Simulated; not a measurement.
## Mn2SnS4: which magnetic order is lowest

Wanted: the moments of Mn2SnS4 and the energy of each order that was tried.

Calculated with an electronic-structure code; LDA with U = 4 eV on Mn d; plane-wave spin-polarised DFT, collinear, default PAW files, self-consistent single point.

**1. Starting point**

The structure is monoclinic, space group P2/m (No. 10). Conventional cell: a = 6.191 Å, b = 3.634 Å, c = 6.794 Å, α = 90.00°, β = 106.69°, γ = 90.00°. Nearest to Mn lie 6 S at 2.46 to 2.54 Å. Nearest to Mn lie 6 S at 2.45 to 2.46 Å. Sn has 6 S at 2.79 to 2.80 Å nearest. S has 3 Mn at 2.45 to 2.46 Å and 1 Sn at 2.79 Å nearest. Nearest to S lie 3 Mn at 2.46 to 2.54 Å and 2 Sn at 2.80 Å. Farther neighbours and most contacts between anions are not listed.

**2. Order 1, typed as ferro ++**

The first start has every moment pointing the same way.

File input.yaml:

```yaml
crystal:
  lattice:
    - [6.190609, 0.0, 0.0]
    - [0.0, 3.633654, 0.0]
    - [-1.950851, 0.0, 6.507401]
  atoms:
    - { symbol: Mn, position: [0.5, 0.0, 0.5], spin: 4.5 }
    - { symbol: Mn, position: [0.0, 0.5, 0.5], spin: 4.5 }
    - { symbol: Sn, position: [0.0, 0.0, 0.0] }
    - { symbol: S, position: [0.225117, 0.0, 0.698687] }
    - { symbol: S, position: [0.258111, 0.5, 0.284522] }
    - { symbol: S, position: [0.774883, 0.0, 0.301313] }
    - { symbol: S, position: [0.741889, 0.5, 0.715478] }
magnetization:
  spin_polarized: true
kpoints:
  mp_grid: { grid: [4, 6, 4] }
hamiltonian:
  xc: lda
  hubbard:
    sites: [{ species: Mn, l: d, u_eff: 4.0 }]
    projectors: ortho-atomic
scf:
  occupations: { method: fermi_dirac, width: 0.1 }
checkpoint:
  write: ground.run
  compress: false
  write_wavefunctions: false
  write_every: 100000
```

Started as:

```
$ dft run input.yaml --threads 4 --pin off --max-ram 8192MiB --backend cpu --events-out ev --progress --plain --runs-dir out
```

Numbers of over 12 decimals in the logs are rounded to 6 here.

Log:

```text
Engine: dft, aarch64-unknown-linux-gnu
Pseudopotentials: kind: paw
Pseudopotential: Mn, paw, valence charge 15, recommended cutoff 420 eV (normal), Mn.paw
Pseudopotential: Sn, paw, valence charge 14, recommended cutoff 420 eV (normal), Sn.paw
Pseudopotential: S, paw, valence charge 6, recommended cutoff 420 eV (normal), S.paw
Functional definition: SPW92
  exchange = slater_x
  correlation = pw_c
Crystal: 7 atoms, lattice volume = 146.381 Å³
Basis set: ecut = 420 eV, 2831 PW (Γ)
Bands: 47, of which v1, the nominal top of the filled ones, is band 34 counted from 1 (33 counted from 0)
Symmetry: 4 space group operations
Space group: P2/m (ITA 10), of the structure as read, at distance tolerance 5.3e-5 Å
Magnetic group: BNS 10.42 (UNI 49), of the structure as read, at distance tolerance 5.3e-5 Å
k-points: 40 of 96
Non-local potential: Mn, projectors of the file, l = 0: 3, l = 1: 2, l = 2: 3, l = 3: 1
Non-local potential: Sn, projectors of the file, l = 0: 2, l = 1: 2, l = 2: 2, l = 3: 2
Non-local potential: S, projectors of the file, l = 0: 2, l = 1: 2, l = 2: 2
PAW form: soft (Blöchl's): semilocal exchange-correlation on the pseudo side does not see the compensation charge
PAW frozen core: Mn, regenerated for the run's functional, and the local potential with it (the file was generated under x = pbe(κ = 0.804, μ = 0.219515), c = pbe(β = 0.066725))
PAW frozen core: Sn, regenerated for the run's functional, and the local potential with it (the file was generated under x = pbe(κ = 0.804, μ = 0.219515), c = pbe(β = 0.066725))
PAW frozen core: S, regenerated for the run's functional, and the local potential with it (the file was generated under x = pbe(κ = 0.804, μ = 0.219515), c = pbe(β = 0.066725))
PAW one-centre angular grid: Mn, 590 points (default); XC on 64 Gauss nodes
PAW one-centre angular grid: Sn, 590 points (default); XC on 64 Gauss nodes
PAW one-centre angular grid: S, 110 points (default); XC on 64 Gauss nodes
Initial density: superposition of atomic densities (chi_scale 0.1, normalization cell, long waves kept (reshape's long-wave potential 0.21 eV rms))
Starting moments: Σ|m| = 9 μB on 2 of 7 sites
Initial wavefunctions: pseudopotential atomic-orbital guess
Functional: x = slater, c = lda
SCF iter   1: F=—  HF=-17046.525906 eV  |F-HF|=—  |Δ(HF+E_count)|=         —  Δρ=1.35e-1 (↑5.12e-2 ↓1.35e-1)  dr2=8.36e1  dr2_m=2.67e0  M=6.442 μB ∫|m|=6.618 μB  β_m=0.30  ethr=3.10e-3  ⟨swp⟩=7.3  Hψ=15299  notcnv=0  defer=58
preconditioner: auto → Kerker (q_TF=auto, 2.401 Å⁻¹)  [metal: Δε(μ)=0.006 eV  Ē_g=11.541 eV  σ=0.100 eV  W_gap=0.01  n_scr=34 (ndim 8)  ℏωp=22.1 eV  f_vac=0.056  D(μ)=9.66/eV (n_scr^D=92)]
spin=Collinear: Kerker preconditioning applied to the charge; magnetization (m = ρ↑ − ρ↓) channel mixes plain (no charge-response kernel on spin).
SCF iter   2: F=—  HF=-17040.837542 eV  |F-HF|=—  |Δ(HF+E_count)|=    5.69e0  Δρ=2.59e-2 (↑2.48e-2 ↓2.59e-2)  dr2=6.91e0  dr2_m=2.50e-1  M=8.403 μB ∫|m|=8.913 μB  β_m=1.00  ethr=3.10e-3  ⟨swp⟩=4.0  Hψ=9567  notcnv=0  defer=197
SCF iter   3: F=—  HF=-17040.315760 eV  |F-HF|=—  |Δ(HF+E_count)|=   5.22e-1  Δρ=1.38e-2 (↑1.31e-2 ↓1.38e-2)  dr2=4.48e0  dr2_m=1.40e-2  M=8.350 μB ∫|m|=9.094 μB  β_m=1.00  ethr=3.10e-3  ⟨swp⟩=2.6  Hψ=6935  notcnv=0  defer=257
SCF iter   4: F=—  HF=-17039.663119 eV  |F-HF|=—  |Δ(HF+E_count)|=   6.53e-1  Δρ=1.18e-2 (↑1.18e-2 ↓5.30e-3)  dr2=6.38e-1  dr2_m=2.18e-2  M=8.189 μB ∫|m|=9.268 μB  β_m=0.30  ethr=3.10e-3  ⟨swp⟩=3.2  Hψ=8093  notcnv=0  defer=264
Mixer restart at iter 4: flushing history
spin-set hold released at iteration 4 (site moments contracting): the magnetisation degrees of freedom join the quasi-Newton model from the next iteration; the mixer history was flushed
SCF iter   5: F=—  HF=-17039.599727 eV  |F-HF|=—  |Δ(HF+E_count)|=   6.34e-2  Δρ=4.73e-3 (↑4.73e-3 ↓3.49e-3)  dr2=2.05e-1  dr2_m=7.06e-3  M=8.158 μB ∫|m|=9.335 μB  β_m=0.42  ethr=9.39e-4  ⟨swp⟩=2.7  Hψ=5810  notcnv=0  defer=229
SCF iter   6: F=—  HF=-17039.628904 eV  |F-HF|=—  |Δ(HF+E_count)|=   2.92e-2  Δρ=2.61e-3 (↑2.61e-3 ↓2.61e-3)  dr2=1.16e-1  dr2_m=2.02e-3  M=8.156 μB ∫|m|=9.378 μB  β_m=0.56  ethr=3.01e-4  ⟨swp⟩=2.0  Hψ=4366  notcnv=0  defer=220
SCF iter   7: F=—  HF=-17039.625741 eV  |F-HF|=—  |Δ(HF+E_count)|=   3.16e-3  Δρ=1.88e-3 (↑1.88e-3 ↓1.05e-3)  dr2=4.20e-2  dr2_m=7.09e-4  M=8.146 μB ∫|m|=9.423 μB  β_m=0.59  ethr=1.70e-4  ⟨swp⟩=1.7  Hψ=4158  notcnv=0  defer=220
SCF iter   8: F=—  HF=-17039.621295 eV  |F-HF|=—  |Δ(HF+E_count)|=   4.45e-3  Δρ=1.20e-3 (↑1.20e-3 ↓8.34e-4)  dr2=2.27e-2  dr2_m=1.19e-4  M=8.148 μB ∫|m|=9.434 μB  β_m=0.73  ethr=6.17e-5  ⟨swp⟩=2.0  Hψ=4698  notcnv=0  defer=220
SCF iter   9: F=—  HF=-17039.618259 eV  |F-HF|=—  |Δ(HF+E_count)|=   3.04e-3  Δρ=3.40e-4 (↑3.40e-4 ↓3.36e-4)  dr2=1.85e-3  dr2_m=4.00e-5  M=8.142 μB ∫|m|=9.444 μB  β_m=0.84  ethr=3.34e-5  ⟨swp⟩=2.0  Hψ=4652  notcnv=0  defer=218
SCF iter  10: F=—  HF=-17039.618346 eV  |F-HF|=—  |Δ(HF+E_count)|=   8.74e-5  Δρ=3.03e-4 (↑3.03e-4 ↓2.23e-4)  dr2=7.08e-4  dr2_m=1.10e-5  M=8.142 μB ∫|m|=9.445 μB  β_m=0.92  ethr=2.73e-6  ⟨swp⟩=2.1  Hψ=4334  notcnv=0  defer=218
SCF iter  11: F=—  HF=-17039.618330 eV  |F-HF|=—  |Δ(HF+E_count)|=   1.58e-5  Δρ=1.54e-4 (↑1.54e-4 ↓6.82e-5)  dr2=8.44e-5  dr2_m=4.26e-6  M=8.145 μB ∫|m|=9.444 μB  β_m=0.96  ethr=1.04e-6  ⟨swp⟩=2.2  Hψ=5079  notcnv=0  defer=218
SCF iter  12: F=—  HF=-17039.618338 eV  |F-HF|=—  |Δ(HF+E_count)|=   8.05e-6  Δρ=8.20e-5 (↑8.20e-5 ↓4.83e-5)  dr2=2.76e-5  dr2_m=5.08e-7  M=8.145 μB ∫|m|=9.444 μB  β_m=0.98  ethr=1.24e-7  ⟨swp⟩=2.0  Hψ=4696  notcnv=0  defer=218
SCF iter  13: F=—  HF=-17039.618336 eV  |F-HF|=—  |Δ(HF+E_count)|=   2.61e-6  Δρ=2.88e-5 (↑2.88e-5 ↓9.26e-6)  dr2=2.00e-6  dr2_m=1.71e-7  M=8.145 μB ∫|m|=9.444 μB  β_m=0.99  ethr=4.05e-8  ⟨swp⟩=2.1  Hψ=6011  notcnv=0  defer=218
SCF iter  14: F=—  HF=-17039.618336 eV  |F-HF|=—  |Δ(HF+E_count)|=   1.45e-7  Δρ=5.72e-6 (↑5.72e-6 ↓3.74e-6)  dr2=1.73e-7  dr2_m=5.25e-9  M=8.145 μB ∫|m|=9.444 μB  β_m=1.00  ethr=2.95e-9  ⟨swp⟩=2.0  Hψ=5109  notcnv=0  defer=218
SCF iter  15: F=-17039.618336 eV  HF=-17039.618336 eV  |F-HF|=1.03e-8  |Δ(HF+E_count)|=   4.67e-9  Δρ=1.54e-6 (↑1.54e-6 ↓1.45e-6)  dr2=2.15e-8  dr2_m=1.54e-10  M=8.145 μB ∫|m|=9.444 μB  ethr=1.47e-10  ⟨swp⟩=2.3  Hψ=6843  notcnv=0
SCF 1 converged in 15 iterations: F = -17039.618336 eV  dr2 = 2.15e-8
  greatest PAW one-centre occupation: 1.004 electrons in one spin orbital (limit 2), on the Mn atom at site 0 (counted from 0), in its partial waves of l = 1
SCF converged after 15 iterations
Magnetization: 8.1452 μB (38.0726 up, 29.9274 down)
Absolute magnetization: 9.4263 μB (∫|ρ↑−ρ↓|, with the PAW one-centre terms)
Spin contamination: 0.7391 ħ² per cell (⟨S²⟩ above its minimum at these occupations)
Per-site moments (μB) at R_I (Å): [(4.156937, 1.013514), (3.889604, 1.009116), (-0.00963105, 1.149881), (-0.170015, 1.009116), (-0.086096, 1.013728), (-0.170015, 1.009116), (-0.086096, 1.013728)]
Free energy (F): -17039.618336 eV
Harris-Foulkes:  -17039.618336 eV  (|F-HF|=1.03e-8)
Internal energy: -17039.534860 eV  (E = F + TS)
E sigma→0 (E₀):  -17039.576598 eV
Entropy (-TS):   -0.083475 eV (-11.925 meV/atom)
Fermi energy:    7.547797 eV
--- Per-component energies (eV) ---
  E_band       = -815.834075
  E_kinetic    = 1212.023746
  E_local      = -7558.699588  (includes V_loc(G=0)·N_el)
  E_nonlocal   = 596.626224
  E_hartree    = 3332.504772
  E_xc         = -985.377572
  E_vxc        = -734.098859  (∫ρ·V_xc dr)
  E_hubbard    = 2.450524  (on-site DFT+U / exact-exchange correction)
  E_vhub       = -16.600094  (the Hubbard potential's part of the band-sum identity)
  E_paw        = -8759.851216  (= ΣΔE_a)
  E_vpaw       = -980.089759  (= ΣTr[D̂ρ^β])
  E_aug_tail   = -0.000015  (compensation charges beyond the density's cutoff)
  E_ewald      = -4881.017329
  E_core_change = 1.805594  (= ΣΔE_core)
  E_smearing   = -0.083475  (= −TS)
  E_closure    = 0.000000  (closes the sum)
  Σ components = -17039.618336   (vs F -17039.618336, Δ=0.00e0)
Occupation matrices written to <dir>
```

Elapsed: 11 s, on 4 threads of Arm Neoverse V2, shared host; peak memory 0.83 GiB; 42 s of CPU time.

In the SCF lines HF is the Harris–Foulkes energy and dr2 the Hartree energy of the density residual, in eV; the loop may stop once dr2 is under the threshold and the program's other checks hold. Hψ counts applications of the Hamiltonian.

Site moment by atom:

```
atom  site moment (μB)
 Mn1              4.16
 Mn2              3.89
 Sn3             -0.01
  S4             -0.17
  S5             -0.09
  S6             -0.17
  S7             -0.09
```

The run ends ferromagnetic, with moments up to 4.16 μB.

**3. Run 2 (antiferro +−)**

Now an order with opposed moments, at the same cutoff and smearing.

To compare like with like, the orbital state of the lowest run so far is carried over.

File input.yaml:

```yaml
crystal:
  lattice:
    - [6.190609, 0.0, 0.0]
    - [0.0, 3.633654, 0.0]
    - [-1.950851, 0.0, 6.507401]
  atoms:
    - { symbol: Mn, position: [0.5, 0.0, 0.5], spin: 4.5 }
    - { symbol: Mn, position: [0.0, 0.5, 0.5], spin: -4.5 }
    - { symbol: Sn, position: [0.0, 0.0, 0.0] }
    - { symbol: S, position: [0.225117, 0.0, 0.698687] }
    - { symbol: S, position: [0.258111, 0.5, 0.284522] }
    - { symbol: S, position: [0.774883, 0.0, 0.301313] }
    - { symbol: S, position: [0.741889, 0.5, 0.715478] }
magnetization:
  spin_polarized: true
kpoints:
  mp_grid: { grid: [4, 6, 4] }
hamiltonian:
  xc: lda
  hubbard:
    occupation_matrices:
      a0_more:
        matrix:
          - [0.9933, 0.0009, 0.0, 0.0014, 0.0]
          - [0.0009, 0.9647, 0.0, -0.0222, 0.0]
          - [0.0, 0.0, 0.9773, 0.0, 0.0148]
          - [0.0014, -0.0222, 0.0, 0.9759, 0.0]
          - [0.0, 0.0, 0.0148, 0.0, 0.9819]
      a0_less:
        matrix:
          - [0.0394, -0.0028, 0.0, -0.0058, 0.0]
          - [-0.0028, 0.1342, 0.0, 0.0702, 0.0]
          - [0.0, 0.0, 0.1166, 0.0, -0.058]
          - [-0.0058, 0.0702, 0.0, 0.0963, 0.0]
          - [0.0, 0.0, -0.058, 0.0, 0.0844]
      a1_more:
        matrix:
          - [0.9923, -0.0039, 0.0, -0.0026, 0.0]
          - [-0.0039, 0.9361, 0.0, -0.0415, 0.0]
          - [0.0, 0.0, 0.9175, 0.0, 0.0551]
          - [-0.0026, -0.0415, 0.0, 0.9634, 0.0]
          - [0.0, 0.0, 0.0551, 0.0, 0.9529]
      a1_less:
        matrix:
          - [0.0488, 0.0082, 0.0, 0.0054, 0.0]
          - [0.0082, 0.1656, 0.0, 0.0869, 0.0]
          - [0.0, 0.0, 0.1759, 0.0, -0.0914]
          - [0.0054, 0.0869, 0.0, 0.1109, 0.0]
          - [0.0, 0.0, -0.0914, 0.0, 0.1233]
    sites:
      - { site: 0, l: d, u_eff: 4.0, starting_ns: [{ spin: up, occupation_matrix: a0_more }, { spin: down, occupation_matrix: a0_less }] }
      - { site: 1, l: d, u_eff: 4.0, starting_ns: [{ spin: up, occupation_matrix: a1_less }, { spin: down, occupation_matrix: a1_more }] }
    projectors: ortho-atomic
scf:
  occupations: { method: fermi_dirac, width: 0.1 }
  lower_state_search: "off"
checkpoint:
  write: ground.run
  compress: false
  write_wavefunctions: false
  write_every: 100000
```

Log:

```text
[...]
Crystal: 7 atoms, lattice volume = 146.381 Å³
Basis set: ecut = 420 eV, 2831 PW (Γ)
Bands: 47, of which v1, the nominal top of the filled ones, is band 34 counted from 1 (33 counted from 0)
Symmetry: 4 space group operations
[...]
k-points: 40 of 96
[...]
Starting moments: Σ|m| = 9 μB on 2 of 7 sites
Starting magnetic order: compensated ferrimagnet; no operation exchanges its spin sublattices
[...]
SCF iter   1: F=—  HF=-17047.544741 eV  |F-HF|=—  |Δ(HF+E_count)|=         —  Δρ=1.13e-1 (↑1.13e-1 ↓1.09e-1)  dr2=9.47e1  dr2_m=3.49e0  M=0.490 μB ∫|m|=6.297 μB  β_m=0.30  ethr=3.10e-3  ⟨swp⟩=6.7  Hψ=15262  notcnv=0  defer=99
[...]
SCF iter  16: F=-17039.454014 eV  HF=-17039.454014 eV  |F-HF|=9.79e-10  |Δ(HF+E_count)|=   5.96e-9  Δρ=5.76e-7 (↑5.76e-7 ↓5.38e-7)  dr2=2.32e-9  dr2_m=8.43e-11  M=0.773 μB ∫|m|=9.280 μB  ethr=7.42e-11  ⟨swp⟩=1.0  Hψ=8960  notcnv=0
SCF 1 converged in 16 iterations: F = -17039.454014 eV  dr2 = 2.32e-9
[...]
SCF converged after 16 iterations
an eigenvalue changed by more than its tolerance at an iteration that met the thresholds in force, so the SCF went on 1 time: the last check found none over its tolerance
Magnetization: 0.7731 μB (34.3865 up, 33.6135 down)
Absolute magnetization: 9.2686 μB (∫|ρ↑−ρ↓|, with the PAW one-centre terms)
[...]
Per-site moments (μB) at R_I (Å): [(4.154095, 1.013514), (-3.856217, 1.009116), (-0.013219, 1.149881), (0.114757, 1.009116), (0.039115, 1.013728), (0.114757, 1.009116), (0.039115, 1.013728)]
Free energy (F): -17039.454014 eV
[...]
Internal energy: -17039.349778 eV  (E = F + TS)
E sigma→0 (E₀):  -17039.401896 eV
Entropy (-TS):   -0.104236 eV (-14.891 meV/atom)
Fermi energy:    7.509049 eV
[...]
--- Specified on-site occupations, and those of the state reported ---
  electrons in the specified blocks: 10.7507 specified, 10.7554 found
  site 1 (l=d) ↑: largest change of an orbital's occupation 0.0146; electrons 0.6245 specified, 0.6356 found; spectral distance 0.0164
  site 1 (l=d) ↓: largest change of an orbital's occupation 0.0102; electrons 4.7622 specified, 4.7521 found; spectral distance 0.0103
[...]
Occupation matrices written to <dir>
```

Elapsed: 13 s, on 4 threads; peak memory 0.83 GiB; 51 s of CPU time.

Site moment by atom:

```csv
atom,site moment (μB)
Mn1,4.15
Mn2,-3.86
Sn3,-0.01
S4,0.11
S5,0.04
S6,0.11
S7,0.04
```

The run ends ferrimagnetic, with moments up to 4.15 μB, 23.5 meV an atom above the first run in free energy.

**4. Run 3 (antiferro q=(1/2,0,0) +−+−)**

Wavevectors q are in fractions of the reciprocal vectors of the first cell as typed.

To compare like with like, the orbital state of the lowest run so far is carried over.

The cell is doubled to 14 atoms to hold this order.

input.yaml: that of step 3 with these lines changed.

```diff
@@ -2,3 +2,3 @@
   lattice:
-    - [6.190609, 0.0, 0.0]
+    - [12.381218, 0.0, 0.0]
     - [0.0, 3.633654, 0.0]
@@ -6,9 +6,16 @@
   atoms:
-    - { symbol: Mn, position: [0.5, 0.0, 0.5], spin: 4.5 }
-    - { symbol: Mn, position: [0.0, 0.5, 0.5], spin: -4.5 }
+    - { symbol: Mn, position: [0.25, 0.0, 0.5], spin: 4.5 }
+    - { symbol: Mn, position: [0.75, 0.0, 0.5], spin: -4.5 }
+    - { symbol: Mn, position: [0.0, 0.5, 0.5], spin: 4.5 }
+    - { symbol: Mn, position: [0.5, 0.5, 0.5], spin: -4.5 }
     - { symbol: Sn, position: [0.0, 0.0, 0.0] }
-    - { symbol: S, position: [0.225117, 0.0, 0.698687] }
-    - { symbol: S, position: [0.258111, 0.5, 0.284522] }
-    - { symbol: S, position: [0.774883, 0.0, 0.301313] }
-    - { symbol: S, position: [0.741889, 0.5, 0.715478] }
+    - { symbol: Sn, position: [0.5, 0.0, 0.0] }
+    - { symbol: S, position: [0.1125585, 0.0, 0.698687] }
+    - { symbol: S, position: [0.6125585, 0.0, 0.698687] }
+    - { symbol: S, position: [0.1290555, 0.5, 0.284522] }
+    - { symbol: S, position: [0.6290555, 0.5, 0.284522] }
+    - { symbol: S, position: [0.3874415, 0.0, 0.301313] }
+    - { symbol: S, position: [0.8874415, 0.0, 0.301313] }
+    - { symbol: S, position: [0.3709445, 0.5, 0.715478] }
+    - { symbol: S, position: [0.8709445, 0.5, 0.715478] }
 magnetization:
@@ -16,3 +23,3 @@
 kpoints:
-  mp_grid: { grid: [4, 6, 4] }
+  mp_grid: { grid: [2, 6, 4] }
 hamiltonian:
@@ -51,3 +58,5 @@
       - { site: 0, l: d, u_eff: 4.0, starting_ns: [{ spin: up, occupation_matrix: a0_more }, { spin: down, occupation_matrix: a0_less }] }
-      - { site: 1, l: d, u_eff: 4.0, starting_ns: [{ spin: up, occupation_matrix: a1_less }, { spin: down, occupation_matrix: a1_more }] }
+      - { site: 1, l: d, u_eff: 4.0, starting_ns: [{ spin: up, occupation_matrix: a0_less }, { spin: down, occupation_matrix: a0_more }] }
+      - { site: 2, l: d, u_eff: 4.0, starting_ns: [{ spin: up, occupation_matrix: a1_more }, { spin: down, occupation_matrix: a1_less }] }
+      - { site: 3, l: d, u_eff: 4.0, starting_ns: [{ spin: up, occupation_matrix: a1_less }, { spin: down, occupation_matrix: a1_more }] }
     projectors: ortho-atomic
```

Log:

```text
[...]
Crystal: 14 atoms, lattice volume = 292.762 Å³
Basis set: ecut = 420 eV, 5689 PW (Γ)
Bands: 93, of which v1, the nominal top of the filled ones, is band 68 counted from 1 (67 counted from 0)
Symmetry: 2 space group operations
[...]
k-points: 24 of 48 (time reversal used)
[...]
Starting moments: Σ|m| = 18 μB on 4 of 14 sites
[...]
Free energy (F): -34078.917895 eV
[...]
Internal energy: -34078.677818 eV  (E = F + TS)
E sigma→0 (E₀):  -34078.797857 eV
Entropy (-TS):   -0.240077 eV (-17.148 meV/atom)
Fermi energy:    7.559612 eV
[...]
--- Specified on-site occupations, and those of the state reported ---
  electrons in the specified blocks: 21.5014 specified, 21.4960 found
[...]
Occupation matrices written to <dir>
[key lines of the parts left out:]
SCF converged after 16 iterations
Magnetization: 0.0000 μB (68.0000 up, 68.0000 down)
```

It took 23 s on 4 threads; peak memory 1.4 GiB.

Site moment by atom:

```
atom  site moment (μB)
 Mn1              4.15
 Mn2             -4.15
 Mn3              3.88
 Mn4             -3.88
 Sn5              0.00
 Sn6              0.00
  S7             -0.14
  S8              0.14
  S9             -0.06
 S10              0.06
 S11              0.12
 S12             -0.12
 S13              0.05
 S14             -0.05
```

The run ends antiferromagnetic, with moments up to 4.15 μB, 22.8 meV an atom above the first run in free energy.

**5. Order 4, typed as antiferro q=(0,1/2,0) +−+−**

The density is converged from the given moments; the state reached depends on that start.

To compare like with like, the orbital state of the lowest run so far is carried over.

The cell is doubled to 14 atoms to hold this order.

This run holds the same structure in another cell (a 12.381 → 6.191 Å, b 3.634 → 7.267 Å).

input.yaml, the sections that differ from step 4:

```yaml
crystal:
  lattice:
    - [6.190609, 0.0, 0.0]
    - [0.0, 7.267308, 0.0]
    - [-1.950851, 0.0, 6.507401]
  atoms:
    - { symbol: Mn, position: [0.5, 0.0, 0.5], spin: 4.5 }
    - { symbol: Mn, position: [0.5, 0.5, 0.5], spin: -4.5 }
    - { symbol: Mn, position: [0.0, 0.25, 0.5], spin: 4.5 }
    - { symbol: Mn, position: [0.0, 0.75, 0.5], spin: -4.5 }
    - { symbol: Sn, position: [0.0, 0.0, 0.0] }
    - { symbol: Sn, position: [0.0, 0.5, 0.0] }
    - { symbol: S, position: [0.225117, 0.0, 0.698687] }
    - { symbol: S, position: [0.225117, 0.5, 0.698687] }
    - { symbol: S, position: [0.258111, 0.25, 0.284522] }
    - { symbol: S, position: [0.258111, 0.75, 0.284522] }
    - { symbol: S, position: [0.774883, 0.0, 0.301313] }
    - { symbol: S, position: [0.774883, 0.5, 0.301313] }
    - { symbol: S, position: [0.741889, 0.25, 0.715478] }
    - { symbol: S, position: [0.741889, 0.75, 0.715478] }
kpoints:
  mp_grid: { grid: [4, 3, 4] }
# magnetization, hamiltonian, scf, checkpoint: as in step 4
```

Log:

```text
[...]
Crystal: 14 atoms, lattice volume = 292.762 Å³
Basis set: ecut = 420 eV, 5699 PW (Γ)
Bands: 93, of which v1, the nominal top of the filled ones, is band 68 counted from 1 (67 counted from 0)
Symmetry: 2 space group operations
[...]
k-points: 20 of 48 (time reversal used)
[...]
Starting moments: Σ|m| = 18 μB on 4 of 14 sites
[...]
Free energy (F): -34078.874778 eV
[...]
Internal energy: -34078.606704 eV  (E = F + TS)
E sigma→0 (E₀):  -34078.740741 eV
Entropy (-TS):   -0.268073 eV (-19.148 meV/atom)
Fermi energy:    7.552321 eV
[...]
--- Specified on-site occupations, and those of the state reported ---
  electrons in the specified blocks: 21.5014 specified, 21.5060 found
[...]
Occupation matrices written to <dir>
[key lines of the parts left out:]
SCF converged after 15 iterations
Magnetization: 0.0000 μB (68.0000 up, 68.0000 down)
```

Elapsed: 19 s, on 4 threads; peak memory 1.3 GiB; 75 s of CPU time.

The run ends antiferromagnetic, with moments up to 4.15 μB, 25.8 meV an atom above the first run in free energy.

(Part 1 of 2 ends here.)

[Logs and program files are shortened in this print: banners, set-up blocks, solver, clock and traceback lines can be left out without a mark of their own.]

[Logs are printed without paths, hosts, clocks, repeated set-up lines and the standing remarks that a program may print on its own settings, such as how far it seeks lower states.]

[Hosts, paths, dates, database ids (printed as entryN), source tags and the programs' standing remarks are cut or masked in the printed files.]

[Where a cell is said to come from a database of computed structures, the database is the Materials Project.]
